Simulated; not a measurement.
# CdS (F-43m): Cd_i (4-fold void), q = −1, part 2 of 2

One charge state (−1) of a self-interstitial in CdS (F-43m), run in a cell of 54 host atoms with 1 Cd put in.

Plane-wave PAW DFT, r2SCAN; relaxation and single points of a defect supercell at fixed charge in a uniform background.

So far: Set-up; Geometry, r2SCAN.

## 3. Single point

Level of this step: plane-wave PAW DFT, r2SCAN; single point of a charged defect supercell on the structure relaxed with r2SCAN; PAW set soft_1.

The relaxed structure is kept and the sampling changed to a 2×2×2 shifted mesh. This run also reports how far each state near the gap is spread, and the spin density at the nuclei.

The sampling is now a 2×2×2 shifted mesh.

Contents of qm1_M1.point/input.yaml:

```yaml
crystal:
  checkpoint: "../qm1_M1.relax.run"
  host: checkpoint
total_charge: -1
basis:
  ecutwfc: 500
  xc_grid: 2
hamiltonian:
  xc: r2scan
  pseudopotentials: { kind: paw, paw: { folder: soft_1 } }
kpoints:
  mp_grid: { grid: [2, 2, 2], shift: [0.5, 0.5, 0.5] }
magnetization:
  spin_polarized: true
  initial_magnetization: 1
  spin_locking: { lock_magnetization: hard }
scf:
  occupations: { method: fermi_dirac, width: 0.01 }
  max_iter: 80
output:
  forces: true
  eigenvalues: true
  charged_corrections:
    epsilon: 6.49
    static_epsilon: 10.34
    defect_position: [0.083333, 0.75, 0.75]
  eigenstates: { localisation: true }
  populations: true
  efg: {}
checkpoint:
  read: "../qm1_M1.relax.run"
  write: "../qm1_M1.point.run"
  compress: false
  write_wavefunctions: false
  write_every: 100000
```

Launch:

```
$ dft run input.yaml --threads 6 --pin off --max-ram 37683MiB --backend cuda --events-out ev --progress --plain --runs-dir out
```

Numbers of over 12 decimals in the logs are rounded to 6 here.

The log of the run:

```text
[...]
crystal.checkpoint: the structure is that of <dir>, a `relax` run, at its step 6: its result, under r2scan at a charge of -1 e; 55 atoms read, 0 with a starting moment; crystal.structure_sha256 for this input is
Cd: output.efg is read without spin–orbit coupling, which moves field gradients at and beside such atoms by some per cent and up to a factor of two; PAW files take it under magnetization.noncollinear and magnetization.spin_orbit
[...]
concurrent solve slots: 4 of 6 are kept, ahead of what memory takes: no pass of the eigensolver takes more rounds on 4
[...]
GPU FFT provider: cuFFT
GPU libraries: cuBLAS 13.8.2, cuFFT 12.4.0, cuSOLVER 12.3.4
Crystal: 55 atoms, lattice volume = 1371.338 Å³
Basis set: ecut = 500 eV, 34717 PW (Γ), exchange–correlation on 192×192×192 points (8 copies of the dense FFT grid, shifted against one another)
Bands: 435, of which v1, the nominal top of the filled ones, is band 362 counted from 1 (361 counted from 0)
Symmetry: 1 space group operations
[...]
k-points: 4 of 8 (time reversal used)
[...]
Stability of the state it starts from, as read at its close in the collinear treatment: not read, because the mixer in use, unlike msr1, does not test its closes by its own steps (another_mixer); its run was given moments
Starting moments: Σ|m| = 1 μB on 55 of 55 sites; this step starts from the density that it was given
[...]
GPU buffer pool allocated for 884736 grid points (all kernels)
[...]
SCF iter  12: F=-255999.110726 eV  HF=-255999.110726 eV  |F-HF|=7.28e-10  |Δ(HF+E_count)|=   8.89e-8  Δρ=5.86e-7 (↑5.86e-7 ↓5.62e-7)  dr2=1.70e-8  dr2_τ=2.15e-10  dr2_m=4.01e-10  M=1.000 μB ∫|m|=1.032 μB  ethr=9.10e-12  ⟨swp⟩=3.6  Hψ=8918  notcnv=0
SCF 1 converged in 12 iterations: F = -255999.110726 eV  dr2 = 1.70e-8
[...]
this state was not tested for a lower state beside it, because the mixer in use, unlike msr1, does not test its closes by its own steps (another_mixer; see scf.mixing.algorithm and scf.lower_state_search)
SCF converged after 12 iterations
Magnetization: 1.0000 μB (362.0000 up, 361.0000 down)
Absolute magnetization: 1.0406 μB (∫|ρ↑−ρ↓|, with the PAW one-centre terms)
[...]
Per-site moments (μB) at R_I (Å): [(0.00289897, 1.045810), (0.010759, 1.042142), (0.00343252, 1.041479), [... 52 left out ...]
Free energy (F): -255999.110726 eV
[...]
Internal energy: -255999.110726 eV  (E = F + TS)
E sigma→0 (E₀):  -255999.110726 eV
Entropy (-TS):   -0.000000 eV (-0.000 meV/atom)
Fermi energy:    9.240803 (↑ 9.526814, ↓ 8.885843) eV
[...]
--- Forces (eV/Å), atoms counted from 1 ---
  atom   1  Cd    -0.01070030    -0.04172002    -0.03458431
  atom   2  S      0.00559778    -0.02196526    -0.02416049
  [... 2 atoms left out ...]
  atom   5  Cd    -0.04061808     0.08367430    -0.04120597
  [... 6 atoms left out ...]
  atom  12  S      0.02224688     0.22967758     0.00608822
  atom  13  Cd    -0.04497570    -0.04275578     0.08540532
  [... 2 atoms left out ...]
  atom  16  S      0.01473431     0.00844711     0.23223574
  atom  17  Cd     0.09088423     0.08822599     0.09016516
  [... 17 atoms left out ...]
  atom  35  Cd     0.08879314    -0.03425522    -0.03634293
  [... 12 atoms left out ...]
  atom  48  S     -0.07761101    -0.07289408    -0.19475529
  [... 3 atoms left out ...]
  atom  52  S     -0.08416788    -0.19519542    -0.07377463
  [... 1 atom left out ...]
  atom  54  S      0.22514445     0.02184194     0.01277633
  atom  55  Cd    -0.02457082    -0.01867556    -0.02172633
  max |Σ_I F_I| component: 1.39e-3 eV/Å
--- PAW observables at the nuclei: V_zz in 10²¹ V/m², potentials from the cell's mean, atoms counted from 1 ---
  [... 8 lines on atoms farther from the defect left out ...]
  atom   5  Cd V_zz =   -11.898065   η = 0.4881   by run symmetry: allowed
            electrostatic potential = -7704.105976 V   contact ρ = 1092718.440518 e/Å³   contact ρ_s (e/Å³): all electrons +1.213511, valence +1.209115
  [... 12 lines on atoms farther from the defect left out ...]
  atom  12  S  V_zz =    +0.491956   η = 0.8095   by run symmetry: allowed
[...]
atom  13  Cd V_zz =   -11.773163   η = 0.5110   by run symmetry: allowed
[...]
atom  16  S  V_zz =    -0.447663   η = 0.9210   by run symmetry: allowed
[...]
atom  17  Cd V_zz =   -10.001211   η = 0.0526   by run symmetry: allowed
[...]
atom  35  Cd V_zz =   -11.697904   η = 0.5308   by run symmetry: allowed
[...]
atom  48  S  V_zz =    -2.152667   η = 0.7248   by run symmetry: allowed
[...]
atom  52  S  V_zz =    -2.113495   η = 0.7877   by run symmetry: allowed
[...]
atom  54  S  V_zz =    -0.465143   η = 0.8179   by run symmetry: allowed
[...]
atom  55  Cd V_zz =    -0.620889   η = 0.7417   by run symmetry: allowed
[...]
--- Charged-cell corrections in eV (Makov–Payne, q = -1.000 e, ε = 6.490 of the electrons, 10.340 with the ions) ---
[...]
E_corr1          = +0.288404  (monopole, q²α_M/2εL)
  F Makov-Payne    = n/a  (the rows are of the electrons' constant alone; dft place-levels tells what screens the charge)
[...]
--- Band table (eV; the first three rows and the last of 8) ---
[...]
[... further k-points left out ...]
--- Löwdin populations: 55 sites ---
  site symbol       q [e]    m [muB]
     0     Cd     18.7309     0.0123
     1      S      7.1206     0.0121
  [... 2 atoms left out ...]
     4     Cd     18.7754     0.0143
  [... 6 atoms left out ...]
    11      S      7.1478     0.0226
    12     Cd     18.7766     0.0141
  [... 2 atoms left out ...]
    15      S      7.1492     0.0226
    16     Cd     18.8009     0.0056
  [... 17 atoms left out ...]
    34     Cd     18.7756     0.0138
  [... 12 atoms left out ...]
    47      S      7.1289     0.0205
  [... 3 atoms left out ...]
    51      S      7.1294     0.0205
  [... 1 atom left out ...]
    53      S      7.1495     0.0225
    54     Cd     19.3791     0.0920
  spilling = 0.007365 (of n_electrons = 723.000000)
```

Wall time 31 s (1 × NVIDIA H100 80GB HBM3 with 6 threads of AMD EPYC 7R13 (Zen 3), shared host); peak memory 4 GiB.

Reading the cycles: dr2 is the Hartree energy of the density residual (eV), the measure of convergence; HF is the Harris–Foulkes estimate of the energy, which meets the free energy F at convergence.

Under r2SCAN at a 2×2×2 shifted mesh the largest force component on this structure is 0.23 eV/Å, so it isn't at rest in these settings.

States next to the filling edge at the first k-point, on the run's own zero (eigenstates.tsv). The participation number counts the atoms that a state is spread over, of 55; bands count from 0.

```csv
spin,band,energy (eV),occupation,participation,largest share on,share
down,355,6.065,1.00,32.5,S48,0.05
down,356,6.222,1.00,36.8,S48,0.05
down,357,6.225,1.00,36.7,S52,0.05
down,358,6.547,1.00,36.4,S26,0.04
down,359,6.548,1.00,36.4,S22,0.04
down,360,8.195,1.00,24.4,Cd55,0.15
down,361,9.111,0.00,24.4,Cd55,0.16
down,362,9.707,0.00,35.2,Cd17,0.06
down,363,9.954,0.00,46.4,Cd31,0.04
down,364,10.003,0.00,28.0,Cd13,0.10
down,365,10.005,0.00,28.3,Cd35,0.09
up,356,6.206,1.00,37.1,S48,0.05
up,357,6.208,1.00,37.0,S52,0.05
up,358,6.531,1.00,36.4,S26,0.04
up,359,6.532,1.00,36.5,S22,0.04
up,360,8.135,1.00,22.5,Cd55,0.16
up,361,9.044,1.00,25.8,Cd55,0.15
up,362,9.673,0.00,35.6,Cd17,0.06
up,363,9.924,0.00,46.5,Cd31,0.04
up,364,9.971,0.00,28.0,Cd13,0.10
up,365,9.974,0.00,28.2,Cd35,0.09
up,366,10.107,0.00,34.4,Cd17,0.07
```

Löwdin populations of the atoms near the centre, and their excess over far atoms of the same element, which can also hold differences between inequivalent host sites (the log counts sites from 0):

```csv
atom,distance from the centre (Å),electrons,excess
Cd55,0.25,19.379,0.648
Cd17,2.51,18.801,0.070
Cd35,2.83,18.776,0.045
Cd13,2.83,18.777,0.046
Cd5,2.86,18.775,0.045
S12,2.96,7.148,0.029
S54,2.96,7.149,0.031
S16,2.96,7.149,0.031
```

The largest moments in the atoms' spheres: Cd55 0.05, S12 0.02, S48 0.02, S52 0.02, S16 0.02, S10 0.02 μB.

Contact couplings A = (2/3) μ0 ge μB gN μN ρs / (2S h), for each element's most abundant magnetic isotope:

```csv
atom,isotope,distance from the centre (Å),contact spin density (e/Å³),A (MHz)
Cd55,111Cd,0.25,11.1,-1566.8
Cd45,111Cd,7.64,2.62,-370.0
Cd39,111Cd,7.63,2.60,-366.9
Cd27,111Cd,7.62,2.58,-364.5
Cd43,111Cd,7.63,2.58,-363.6
Cd9,111Cd,6.39,2.27,-319.9
Cd47,111Cd,6.39,2.26,-319.6
Cd51,111Cd,6.39,2.26,-318.7
Cd53,111Cd,6.30,1.77,-249.5
Cd15,111Cd,6.30,1.77,-249.2
```

From the caveats of place-levels on the r2SCAN run of this state at a 2×2×2 shifted mesh, each cut to its opening words:

- charge −1 (1 μB): how wide its charge is, is not read beside other atoms or cores, and a band state would take no correction
- charge −1 (1 μB): a band-filling correction moves a carrier to the host's band edge, which changes its energy by -1.483 eV
- charge −1 (1 μB): its alignment with the host at atomic sites is doubtful: the mean over the far sites moves by -0.1031 eV from their farther parts to their nearer, more than [...]
- charge −1 (1 μB): its moments are held at its close (magnetization.spin_locking), by a field of 0.130 eV a Bohr magneton, and its energy and levels are of the state that this [...]
- charge −1 (1 μB): flagged: stability check not made

## 4. Results

```json
{"charge": "−1", "total moment": "1.00 μB, locked in the input", "energy gained in the first finished relaxation of this state as set up": "1.64 eV, from the start as set up", "largest displacement from the places given at the start": "0.33 Å", "neighbours of Cd55": "Cd 2.75, Cd 2.78, Cd 2.78, Cd 2.78, S 2.82, S 2.82, S 2.84 Å", "states at the filling edge": "highest filled above lowest empty"}
```

At charge −1 the cell relaxes by 1.64 eV from its start (a figure that depends in part on that start) in its first finished relaxation; after the last one (r2SCAN) atoms stand up to 0.33 Å from the places given at the start. place-levels (r2SCAN) holds charge −1 at 1 μB, and puts (0/−1) at 1.56 eV (with band filling) above the valence top, with a gap of 1.54 eV. The energy fell by 1.638 eV from the randomly displaced start; against the sites as typed, Cd5 ends farthest off, by 0.33 Å, once the mean shift is taken out. Against a neutral run at the same places, place-levels reads the difference in charge as wide (4.92 Å where it is widest against the cell, wide from 1.76 Å); the carrier so read can be that of either run. Under r2SCAN at a 2×2×2 shifted mesh, the highest filled level lies above the lowest empty one, over k-points or spin channels, under a smearing of 0.01 eV. Under r2SCAN at a 2×2×2 shifted mesh, the place-levels run that reads this state adds a band-filling term of -1.48 eV, which it does where it finds carriers beyond a band edge of the host. Under r2SCAN the spin or a carrier reads as spread out; as far as it is, those hyperfine couplings shrink as the cell grows and aren't those of a centre alone. Keep in mind: r2SCAN makes the gap too small and tends to spread out bound carriers; spin–orbit coupling, which can matter with heavy atoms, is left out; force components of up to 0.23 eV/Å remain in a run at the final settings.

[Logs are printed without paths, hosts, clocks, repeated set-up lines and the standing remarks that a program may print on its own settings, such as how far it seeks lower states.]

[Hosts, paths, dates, database ids (printed as entryN), source tags and the programs' standing remarks are cut or masked in the printed files.]

[A defect's name tells the site on which it was built; relaxed atoms can leave that site.]

[For some hosts the program warned that the k-mesh of the response run may be too coarse for force constants and the static dielectric constant; such warnings are not shown here.]
